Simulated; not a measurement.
## SnSb (Pm-3m): a soft mode frozen in

Aim: this structure of SnSb (Pm-3m) is to be tested for unstable modes, and one is followed downhill.

Program: an electronic-structure code. Level of theory: DFT PBEsol, scalar-relativistic, plane waves, PAW; PAW set soft_1. Results are calculated unless marked as measured.

### 1. Set-up

Symmetry: Pm-3m, No. 221, cubic system. Conventional cell: a = 3.740 Å, b = 3.740 Å, c = 3.740 Å, α = 90.00°, β = 90.00°, γ = 90.00°. Nearest to Sn lie 8 Sb at 3.24 Å. Sb has 8 Sn at 3.24 Å nearest. Farther neighbours are not listed.

### 2. The dispersion

The cell comes from relaxations at this level that are not shown. Stability and thermal properties need the whole zone. Linear response on a 4×4×4 q mesh gives force constants as far as a supercell of that size would.

input.yaml

```yaml
crystal:
  lattice:
    - [3.7404603322, 0.0, 0.0]
    - [0.0, 3.7404603322, 0.0]
    - [0.0, 0.0, 3.7404603322]
  atoms:
    - { symbol: Sn, position: [0.5, 0.5, 0.5] }
    - { symbol: Sb, position: [0.0, 0.0, 0.0] }
kpoints:
  mp_grid: { grid: [12, 12, 12] }
hamiltonian:
  xc: pbesol
  pseudopotentials: { kind: paw, paw: { folder: soft_1 }, xc_functional: pbe }
scf:
  occupations: { method: methfessel_paxton, width: 0.2 }
output:
  eigenvalues: true
phonons:
  method: dfpt
  qmesh: [4, 4, 4]
  temperatures: { t_max: 1000, t_step: 50 }
  qpath:
    path:
      - [[0.0, 0.0, 0.0], [0.0, 0.5, 0.0], [0.5, 0.5, 0.0], [0.0, 0.0, 0.0], [0.5, 0.5, 0.5], [0.0, 0.5, 0.0]]
      - [[0.5, 0.5, 0.5], [0.5, 0.5, 0.0]]
    npoints: 10
```

The run is started by

```
$ dft run input.yaml --threads 4 --pin off --max-ram 10240MiB --backend cpu --events-out ev --progress --plain --runs-dir out
```

Numbers of over 12 decimals in the logs are rounded to 6 here.

The program printed:

```text
Engine: dft, aarch64-unknown-linux-gnu
Pseudopotentials: kind: paw
Pseudopotential: Sn, paw, valence charge 14, recommended cutoff 420 eV (normal), soft_1/Sn.paw
Pseudopotential: Sb, paw, valence charge 15, recommended cutoff 420 eV (normal), soft_1/Sb.paw
Functional definition: PBEsol
  exchange = pbesol_x
  correlation = pbesol_c
Crystal: 2 atoms, lattice volume = 52.333 Å³
Basis set: ecut = 420 eV, 1021 PW (Γ), exchange–correlation on 54×54×54 points (8 copies of the dense FFT grid, shifted against one another)
Bands: 19, of which v1, the nominal top of the filled ones, is band 15 counted from 1 (14 counted from 0)
Symmetry: 48 space group operations
k-points: 84 of 1728
Non-local potential: Sn, projectors of the file, l = 0: 2, l = 1: 2, l = 2: 2, l = 3: 1
Non-local potential: Sb, projectors of the file, l = 0: 2, l = 1: 2, l = 2: 2, l = 3: 1
PAW form: soft (Blöchl's): semilocal exchange-correlation on the pseudo side does not see the compensation charge
PAW frozen core: Sn, regenerated for the run's functional, and the local potential with it (the file was generated under x = pbe(κ = 0.804, μ = 0.219515), c = pbe(β = 0.066725))
PAW frozen core: Sb, regenerated for the run's functional, and the local potential with it (the file was generated under x = pbe(κ = 0.804, μ = 0.219515), c = pbe(β = 0.066725))
PAW one-centre angular grid: Sn, 590 points (default); XC on 64 Gauss nodes
PAW one-centre angular grid: Sb, 590 points (default); XC on 64 Gauss nodes
Initial density: superposition of atomic densities (chi_scale 0.1, normalization cell, long waves kept (reshape's long-wave potential 0.00 eV rms))
Initial wavefunctions: pseudopotential atomic-orbital guess
Functional: x = pbesol(κ = 0.804, μ = 0.123457), c = pbesol(β = 0.046)
SCF iter   1: F=—  HF=-12357.890672 eV  |F-HF|=—  |Δ(HF+E_count)|=         —  Δρ=1.06e-2  dr2=7.47e-2  ethr=3.10e-3  ⟨swp⟩=6.0  Hψ=8063  notcnv=0
preconditioner: auto → Kerker (q_TF=auto, 2.473 Å⁻¹)  [metal: Δε(μ)=0.005 eV  Ē_g=17.504 eV  σ=0.200 eV  W_gap=0.02  n_scr=18 (ndim 8)  ℏωp=22.4 eV  f_vac=0.000  D(μ)=1.21/eV (n_scr^D=6)]
SCF iter   2: F=—  HF=-12357.871077 eV  |F-HF|=—  |Δ(HF+E_count)|=   1.96e-2  S|Δr|=    0.00e0  Δρ=6.74e-3  dr2=2.94e-2  ethr=2.58e-4  ⟨swp⟩=1.0  Hψ=2269  notcnv=0
SCF iter   3: F=—  HF=-12357.861723 eV  |F-HF|=—  |Δ(HF+E_count)|=   9.35e-3  S|Δr|=    0.00e0  Δρ=1.12e-3  dr2=6.12e-4  ethr=1.01e-4  ⟨swp⟩=3.0  Hψ=2854  notcnv=0
SCF iter   4: F=—  HF=-12357.861528 eV  |F-HF|=—  |Δ(HF+E_count)|=   1.94e-4  S|Δr|=    0.00e0  Δρ=3.15e-4  dr2=7.84e-5  ethr=2.11e-6  ⟨swp⟩=2.1  Hψ=2063  notcnv=0
SCF iter   5: F=—  HF=-12357.861497 eV  |F-HF|=—  |Δ(HF+E_count)|=   3.12e-5  S|Δr|=    0.00e0  Δρ=9.86e-5  dr2=1.05e-5  ethr=2.70e-7  ⟨swp⟩=2.0  Hψ=2382  notcnv=0
SCF iter   6: F=—  HF=-12357.861491 eV  |F-HF|=—  |Δ(HF+E_count)|=   6.45e-6  S|Δr|=    0.00e0  Δρ=2.03e-5  dr2=1.48e-7  ethr=3.61e-8  ⟨swp⟩=2.2  Hψ=2062  notcnv=0
SCF iter   7: F=—  HF=-12357.861495 eV  |F-HF|=—  |Δ(HF+E_count)|=   4.15e-6  S|Δr|=    0.00e0  Δρ=5.83e-6  dr2=1.75e-8  ethr=5.10e-10  ⟨swp⟩=2.0  Hψ=2822  notcnv=0  defer=1
SCF iter   8: F=—  HF=-12357.861495 eV  |F-HF|=—  |Δ(HF+E_count)|=   6.02e-9  S|Δr|=    0.00e0  Δρ=9.65e-7  dr2=4.79e-10  ethr=6.05e-11  ⟨swp⟩=2.0  Hψ=2776  notcnv=0  defer=1
SCF iter   9: F=-12357.861495 eV  HF=-12357.861495 eV  |F-HF|=1.82e-12  |Δ(HF+E_count)|=  3.09e-11  S|Δr|=    0.00e0  Δρ=1.38e-7  dr2=8.95e-12  ethr=1.00e-12  ⟨swp⟩=6.1  Hψ=8983  notcnv=0
SCF 1 converged in 9 iterations: F = -12357.861495 eV  dr2 = 8.95e-12
  greatest PAW one-centre occupation: 0.996 electrons in one spin orbital (limit 2), on the Sb atom at site 1 (counted from 0), in its partial waves of l = 2
phonons: the bands overlap, so this run is a metal and interpolates without the dipole-dipole term. If the crystal is really an insulator or semiconductor, its LO-TO splitting is missing
NSCF: frozen V_eff on 84 k-points
WARN: eigensolver did not converge in 12 slots of this pass, the one above among them; of largest residual over every band (k=82): 1 band(s) unlocked (lowest unlocked band 18, counted from 0; max residual 1.12e-3 eV among the unlocked bands, 1.12e-3 eV over every band); of lowest unlocked band (k=53): band 18
NSCF: frozen V_eff on 196 k-points
DFPT response loops at q = (0, 0, 0) (fractional): preconditioner auto → Kerker (q_TF=auto, 2.473 Å⁻¹) (partly filled bands, converged f_vac=0.000); β = 1.00, the filter's whole step (`scf.mixing.beta` (0.50) is not read by the response loops under this deck's `scf.mixing.preconditioner`; to damp them name `kerker` or `kerker_dos`, under which they read `scf.mixing.beta`, and type it under 1.00, their step now; both keys bind the ground state too); Broyden in place of MSR1
NSCF: frozen V_eff on 1176 k-points
DFPT response loops at q = (0, 0, 0.25) (fractional): mixed as the last ones told, above
NSCF: frozen V_eff on 686 k-points
DFPT response loops at q = (0, 0, -0.5) (fractional): mixed as the last ones told, above
NSCF: frozen V_eff on 2016 k-points
DFPT response loops at q = (0, 0.25, 0.25) (fractional): mixed as the last ones told, above
NSCF: frozen V_eff on 1176 k-points
DFPT response loops at q = (0, 0.25, -0.5) (fractional): mixed as the last ones told, above
NSCF: frozen V_eff on 686 k-points
DFPT response loops at q = (0, -0.5, -0.5) (fractional): mixed as the last ones told, above
NSCF: frozen V_eff on 1872 k-points
DFPT response loops at q = (0.25, 0.25, 0.25) (fractional): mixed as the last ones told, above
NSCF: frozen V_eff on 2016 k-points
DFPT response loops at q = (0.25, 0.25, -0.5) (fractional): mixed as the last ones told, above
NSCF: frozen V_eff on 1176 k-points
DFPT response loops at q = (0.25, -0.5, -0.5) (fractional): mixed as the last ones told, above
NSCF: frozen V_eff on 392 k-points
DFPT response loops at q = (-0.5, -0.5, -0.5) (fractional): mixed as the last ones told, above
SCF converged after 9 iterations
Stability not checked: this state was not tested for a lower state beside it, because cold or Methfessel-Paxton smearing, or corrected tetrahedra, fill the levels in a way that the test cannot read (fill_not_monotonic; see scf.lower_state_search)
Free energy (F): -12357.861495 eV
Harris-Foulkes:  -12357.861495 eV  (|F-HF|=1.82e-12)
Internal energy: -12357.860586 eV  (E = F + TS)
E sigma→0 (E₀):  -12357.861268 eV
Entropy (-TS):   -0.000909 eV (-0.454 meV/atom)
Fermi energy:    11.743631 eV
--- Per-component energies (eV) ---
  E_band       = -209.253149
  E_kinetic    = 330.738803
  E_local      = -2359.882723  (includes V_loc(G=0)·N_el)
  E_nonlocal   = 537.804518
  E_hartree    = 1066.163797
  E_xc         = -223.853475
  E_vxc        = -172.282545  (∫ρ·V_xc dr)
  E_paw        = -8761.897244  (= ΣΔE_a)
  E_vpaw       = -677.959207  (= ΣTr[D̂ρ^β])
  E_aug_tail   = 0.000434  (compensation charges beyond the density's cutoff)
  E_ewald      = -2947.551390
  E_core_change = 0.616695  (= ΣΔE_core)
  E_smearing   = -0.000909  (= −TS)
  E_closure    = -0.000000  (closes the sum)
  Σ components = -12357.861495   (vs F -12357.861495, Δ=0.00e0)
--- Band table (eV; the first three rows and the last of 84) ---
  k-point 0: bands = [... 11 lower, 7.9455, 10.3788, 10.3788, 10.3788, 15.1106, 15.1106, 18.8198, 18.8198]
  k-point 1: bands = [... 11 lower, 7.5495, 10.4511, 10.4618, 10.4618, 15.1729, 15.6336, 18.3843, 18.5084]
  k-point 2: bands = [... 11 lower, 6.6134, 10.6622, 10.7088, 10.7088, 15.3602, 16.8423, 17.4981, 17.6952]
  k-point 83: bands = [... 11 lower, 6.5937, 9.1060, 9.1060, 9.1060, 9.9626, 9.9626, 9.9626, 28.3884]
--- Phonons (Γ-DFPT): 2 representative perturbations + reference (Σ response iterations 6) ---
  ASR residual: 5.728e-5 → 0.000e0 eV/Å²; symmetrization residual: 3.145e-6 eV/Å²
  ASR residual per site (eV/Å²): 5.73e-5 4.77e-5
  Γ frequencies (cm⁻¹): 0.00 0.00 0.00 80.02 80.02 80.02
--- Phonons (arbitrary-q DFPT): 10 irreducible q on the 4×4×4 mesh ---
  q = [0.0000, 0.0000, 0.0000] (star 1, of the zone-centre solve; hermiticity 4.44e-6, symmetrization 1.86e-11): -0.00 0.00 0.00 80.02 80.02 80.02
  q = [0.0000, 0.0000, 0.2500] (star 6, 4 solved perturbations in 1848 linear systems a pass and spin channel, the states on 588 of 1728 k-point pairs; hermiticity 5.32e-6, symmetrization 7.05e-12): 38.43 38.43 53.17 66.75 67.96 67.96
  q = [0.0000, 0.0000, -0.5000] (star 3, 4 solved perturbations in 1078 linear systems a pass and spin channel, the states on 343 of 1728 k-point pairs; hermiticity 1.12e-13, symmetrization 2.67e-12): 50.84 50.84 63.95 63.95 91.40 94.68
  q = [0.0000, 0.2500, 0.2500] (star 12, 4 solved perturbations in 3108 linear systems a pass and spin channel, the states on 1008 of 1728 k-point pairs; hermiticity 9.37e-6, symmetrization 2.56e-12): 24.95 45.24 57.09 57.65 83.71 88.99
  q = [0.0000, 0.2500, -0.5000] (star 12, 6 solved perturbations on 588 of 1728 k-point pairs; hermiticity 3.25e-5, symmetrization 3.42e-13): 17.46 37.91 46.97 49.93 86.15 90.42
  q = [0.0000, -0.5000, -0.5000] (star 3, 4 solved perturbations in 1078 linear systems a pass and spin channel, the states on 343 of 1728 k-point pairs; hermiticity 5.13e-6, symmetrization 2.32e-12): -52.26 25.14 28.90 28.90 90.50 90.50
  q = [0.2500, 0.2500, 0.2500] (star 8, 2 solved perturbations on 936 of 1728 k-point pairs; hermiticity 1.76e-5, symmetrization 1.02e-11): 21.92 49.31 49.31 81.84 81.84 83.72
  q = [0.2500, 0.2500, -0.5000] (star 12, 4 solved perturbations in 3108 linear systems a pass and spin channel, the states on 1008 of 1728 k-point pairs; hermiticity 1.90e-5, symmetrization 1.04e-11): -25.98 36.82 76.69 78.20 83.40 85.98
  q = [0.2500, -0.5000, -0.5000] (star 6, 4 solved perturbations in 1848 linear systems a pass and spin channel, the states on 588 of 1728 k-point pairs; hermiticity 7.08e-6, symmetrization 4.55e-12): 54.42 54.42 55.85 66.96 97.92 97.92
  q = [-0.5000, -0.5000, -0.5000] (star 1, 2 solved perturbations on 196 of 1728 k-point pairs; hermiticity 1.06e-13, symmetrization 9.89e-12): 89.23 89.23 89.23 94.16 94.16 94.16
  sum rule: each row above includes the acoustic sum rule's correction from the zone centre's row sums; it moved no ω² by more than (0.36 cm⁻¹)²
  mesh force constants: q→R imaginary residual 2.96e-18; ASR residual 5.728e-5 → 0.000e0 eV/Å²; symmetrization residual 6.661e-16 eV/Å²
  interpolated dispersion: 62 rows × 6 modes
  density of states and harmonic sums: on the 20×20×20 q-mesh, interpolated from the force constants of a 4×4×4 supercell (no non-analytic term)
  largest difference from the sums on the solved wave vectors: F 1.96e-2 eV, S 2.67e-5 and C_V 7.09e-6 eV/K
  zero-point energy: 0.022061 eV/cell   skipped modes (ω ≤ 0): 103, of them read as no rigid motion or as one in doubt: 100 (3.631e-1 modes/cell left out, lowest -52.26 cm⁻¹)   left out of the sums: 6.06e-2 of the cell's modes: C_V's classical limit lies that fraction below 3 k_B per atom; for a crystal, a wire or a layer, F and S can be off by more, and a phonons.interpolated_qmesh denser along its periods is the remedy for the sampling
```

Elapsed: 7.2 min, on 4 threads of Arm Neoverse V1, shared host; peak memory 2.5 GiB.

Numbers from this step:

| Property | Result |
| --- | --- |
| volume per atom | 26.17 Å³ |
| gap on the k-mesh | 0 eV |
| sum-rule residual before enforcement | 5.73e-5 eV/Å² |
| lowest frequency on the path | -52.26 cm⁻¹ |
| point group | m-3m |
| highest frequency on the path or at a solved wavevector | 99.3 cm⁻¹ |
| highest optical mode at the zone centre (no LO-TO term) | 80.02 cm⁻¹ |
| lowest optical zone-centre mode | 80.02 cm⁻¹ |
| lowest mode on the q mesh (acoustic modes at Γ apart) | -52.26 cm⁻¹ |

Frequencies (cm⁻¹) solved at each irreducible wavevector; negative means imaginary. Frequencies by wavevector, by row:

| q in reciprocal lattice units | star | mode 1 | mode 2 | mode 3 | mode 4 | mode 5 | mode 6 |
| --- | --- | --- | --- | --- | --- | --- | --- |
| 0 0 0 | 1 | 0 | 0 | 0 | 80 | 80 | 80 |
| 0 0 0.25 | 6 | 38.4 | 38.4 | 53.2 | 66.8 | 68 | 68 |
| 0 0 -0.5 | 3 | 50.8 | 50.8 | 64 | 64 | 91.4 | 94.7 |
| 0 0.25 0.25 | 12 | 24.9 | 45.2 | 57.1 | 57.6 | 83.7 | 89 |
| 0 0.25 -0.5 | 12 | 17.5 | 37.9 | 47 | 49.9 | 86.2 | 90.4 |
| 0 -0.5 -0.5 | 3 | -52.3 | 25.1 | 28.9 | 28.9 | 90.5 | 90.5 |
| 0.25 0.25 0.25 | 8 | 21.9 | 49.3 | 49.3 | 81.8 | 81.8 | 83.7 |
| 0.25 0.25 -0.5 | 12 | -26 | 36.8 | 76.7 | 78.2 | 83.4 | 86 |
| 0.25 -0.5 -0.5 | 6 | 54.4 | 54.4 | 55.9 | 67 | 97.9 | 97.9 |
| -0.5 -0.5 -0.5 | 1 | 89.2 | 89.2 | 89.2 | 94.2 | 94.2 | 94.2 |

Interpolated from a 4×4×4 q mesh. The phonon branches at the labelled points (cm⁻¹):

| point | branch 1 | branch 2 | branch 3 | branch 4 | branch 5 | branch 6 |
| --- | --- | --- | --- | --- | --- | --- |
| Γ | 0 | 0 | 0 | 80 | 80 | 80 |
| halfway | 38 | 38 | 53 | 67 | 68 | 68 |
| X | 51 | 51 | 64 | 64 | 91 | 95 |
| halfway | 18 | 38 | 47 | 50 | 86 | 90 |
| M | -52 | 25 | 29 | 29 | 90 | 90 |
| halfway | 25 | 45 | 57 | 58 | 84 | 89 |
| Γ | 0 | 0 | 0 | 80 | 80 | 80 |
| halfway | 22 | 49 | 49 | 82 | 82 | 84 |
| R | 89 | 89 | 89 | 94 | 94 | 94 |
| halfway | -26 | 37 | 77 | 78 | 83 | 86 |
| X | 51 | 51 | 64 | 64 | 91 | 95 |
| jump to R | 89 | 89 | 89 | 94 | 94 | 94 |
| halfway | 54 | 54 | 56 | 67 | 98 | 98 |
| M | -52 | 25 | 29 | 29 | 90 | 90 |

The phonon branches as a text plot (rows in cm⁻¹):

```
     96 |      ***                          ******      *******
     90 |      ***************             ** ******   ****    **
     84 |     *     *      ***         ***** *  * *****   **
     77 |***                  ********** ** **      **      *
     71 |  ****                **          *     *   **    **
     65 |   ******            **    *                 ****  **
     58 |         *          ***    *    ** *     *    **    *
     52 |   *  *** *       **        ** *         *    ***   *
     46 |    **   * *     *  ** *                  *  * *     *
     39 |   *     ****   *             *            *         **
     33 |          **** *  **  *           *         * *       **
     27 |  *          ********  *  * **            *            *
     20 | *                      *      *
     14 | *                      *       **
      8 |*                    *
      1 |                         * *
     -5 |
    -11 |                 *      * *
    -18 |                      **                     *       *
    -24 |           *                               *
    -30 |                                            *
    -37 |            *   *
    -43 |             *                                        *
    -49 |              **                                       *
         Γ      X      M          Γ            R        X|R     M
```

Symmetry leaves 10 wavevectors to solve. The lowest mode among them, the acoustic zeros apart, lies at q = (0, -0.5, -0.5) and is imaginary, 52.3i cm⁻¹, so the energy falls along it.

### 3. The mode frozen in, largest atomic shift 0 Å

The mode followed lies at q = (0, -0.5, -0.5) with frequency 52.3i cm⁻¹, the softest among the wavevectors solved. At small amplitude the distorted cell has space group no. 129 by a symmetry search on the positions. The undistorted cell that holds it gives the zero of energy on the same k mesh.

System of this step: SnSb. It takes space group Pm-3m (No. 221, cubic). The conventional cell has a = 3.740 Å, b = 3.740 Å, c = 3.740 Å, α = 90.00°, β = 90.00°, γ = 90.00°. Nearest to Sn lie 8 Sb at 3.24 Å. Nearest to Sb lie 8 Sn at 3.24 Å. Farther neighbours are not listed.

input.yaml, the sections that differ from step 2:

```yaml
crystal:
  lattice:
    - [-3.7404603322, 0.0, 0.0]
    - [0.0, -3.7404603322, -3.7404603322]
    - [0.0, -3.7404603322, 3.7404603322]
  atoms:
    - { symbol: Sn, position: [0.5, 0.0, 0.5] }
    - { symbol: Sn, position: [0.5, 0.5, 0.0] }
    - { symbol: Sb, position: [0.0, 0.0, 0.0] }
    - { symbol: Sb, position: [0.0, 0.5, 0.5] }
kpoints:
  mp_grid: { grid: [12, 8, 8] }
output:
  forces: true
  stress: true
  eigenvalues: true
# hamiltonian, scf: as in step 2
# phonons: removed
```

The program printed:

```text
[...]
Crystal: 4 atoms, lattice volume = 104.666 Å³
Basis set: ecut = 420 eV, 2045 PW (Γ), exchange–correlation on 54×72×72 points (8 copies of the dense FFT grid, shifted against one another)
Bands: 35, of which v1, the nominal top of the filled ones, is band 29 counted from 1 (28 counted from 0)
Symmetry: 32 space group operations
[...]
k-points: 105 of 768
[...]
k-point 0: bands = [... 25 lower, 7.9429, 10.3751, 10.3751, 10.3760, 13.5759, 15.1086, 15.1109, 15.4114, ... 2 higher]
  k-point 1: bands = [... 25 lower, 7.5438, 10.0646, 10.4692, 10.8098, 13.4739, 15.2893, 15.3207, 15.5619, ... 2 higher]
  k-point 2: bands = [... 25 lower, 8.7900, 9.3713, 10.7447, 11.6525, 13.0804, 15.1536, 15.2587, 15.9156, ... 2 higher]
  k-point 104: bands = [... 25 lower, 6.5176, 6.5181, 6.5181, 13.5740, 13.5740, 15.4098, 15.4098, 16.4889, ... 2 higher]
[key lines of the parts left out:]
SCF converged after 7 iterations
Free energy (F): -24715.731977 eV
Fermi energy:    11.722311 eV
P = ⅓ Tr σ = -0.2943 GPa (-2.943 kbar)
```

Run time: 5.1 s. Hardware: 4 threads; peak memory 0.56 GiB.

This step gave:

```
pressure                         : -0.2943 GPa
energy from the undistorted cell : 0 meV/atom
```

The run ends at a pressure of -0.29 GPa.

### 4. The mode frozen in, largest atomic shift 0.32 Å

The atoms are moved along the unstable eigenvector, the largest shift by 0.32 Å, with the cell fixed.

input.yaml, as its differences from that of step 3:

```diff
@@ -8,4 +8,4 @@
     - { symbol: Sn, position: [0.5, 0.5, 0.0] }
-    - { symbol: Sb, position: [0.0, 0.0, 0.0] }
-    - { symbol: Sb, position: [0.0, 0.5, 0.5] }
+    - { symbol: Sb, position: [-0.0855509674, 0.0, 0.0] }
+    - { symbol: Sb, position: [0.0855509674, 0.5, 0.5] }
 kpoints:
```

The program printed:

```text
[...]
Crystal: 4 atoms, lattice volume = 104.666 Å³
Basis set: ecut = 420 eV, 2045 PW (Γ), exchange–correlation on 54×72×72 points (8 copies of the dense FFT grid, shifted against one another)
Bands: 35, of which v1, the nominal top of the filled ones, is band 29 counted from 1 (28 counted from 0)
Symmetry: 16 space group operations
[...]
k-points: 105 of 768
[...]
k-point 0: bands = [... 25 lower, 8.0401, 10.2526, 10.2526, 10.7616, 12.9248, 15.1157, 15.3895, 16.1702, ... 2 higher]
  k-point 1: bands = [... 25 lower, 7.6030, 9.9563, 10.6723, 10.8462, 13.0620, 15.1770, 15.5430, 15.9252, ... 2 higher]
  k-point 2: bands = [... 25 lower, 8.7188, 9.2858, 11.0954, 11.3450, 13.3892, 14.7229, 15.0721, 16.5583, ... 2 higher]
  k-point 104: bands = [... 25 lower, 6.6322, 6.6624, 6.6624, 13.8272, 13.8272, 15.2641, 15.2641, 16.3749, ... 2 higher]
[key lines of the parts left out:]
SCF converged after 7 iterations
Free energy (F): -24715.787900 eV
Fermi energy:    11.728499 eV
P = ⅓ Tr σ = 1.2716 GPa (12.716 kbar)
```

Run time: 5.5 s. Hardware: 4 threads; peak memory 0.57 GiB.

Numbers from this step:

```
pressure                         : 1.272 GPa
energy from the undistorted cell : -13.86 meV/atom
```

The energy, extrapolated to zero smearing, is -13.86 meV/atom against the undistorted cell.

The run ends at a pressure of 1.27 GPa, with forces up to 0.0057 eV/Å.

### 5. Energy along the mode, all amplitudes (two of the runs are shown above)

An imaginary frequency means negative curvature, so the energy should fall and then rise again as anharmonic terms take over.

Numbers from this step:

- depth at the lowest point sampled: 13.86 meV/atom
- largest atomic shift at that point: 0.32 Å

The energy from the parent by largest atomic shift:

| largest atomic shift (Å) | energy from the parent (meV/atom) |
| --- | --- |
| 0.000 | 0 |
| 0.040 | -0.787 |
| 0.080 | -2.74 |
| 0.140 | -6.42 |
| 0.220 | -11.1 |
| 0.320 | -13.9 |
| 0.450 | -4.11 |
| 0.600 | 31.9 |

Displacement at unit largest shift by atom:

| atom | x (Å) | y (Å) | z (Å) | size |
| --- | --- | --- | --- | --- |
| Sn1 | 0.00 | 0.00 | 0.00 | 0.00 |
| Sn2 | 0.00 | 0.00 | 0.00 | 0.00 |
| Sb3 | 1.00 | 0.00 | 0.00 | 1.00 |
| Sb4 | -1.00 | 0.00 | 0.00 | 1.00 |

The lowest of the steps tried is at 0.32 Å, 13.9 meV/atom below the parent; the bottom of the well need not coincide with a step.

[end of part 1 of 2]

[Logs are printed without paths, hosts, clocks, repeated set-up lines and the standing remarks that a program may print on its own settings, such as how far it seeks lower states.]

[Hosts, paths, dates, database ids (printed as entryN), source tags and the programs' standing remarks are cut or masked in the printed files.]
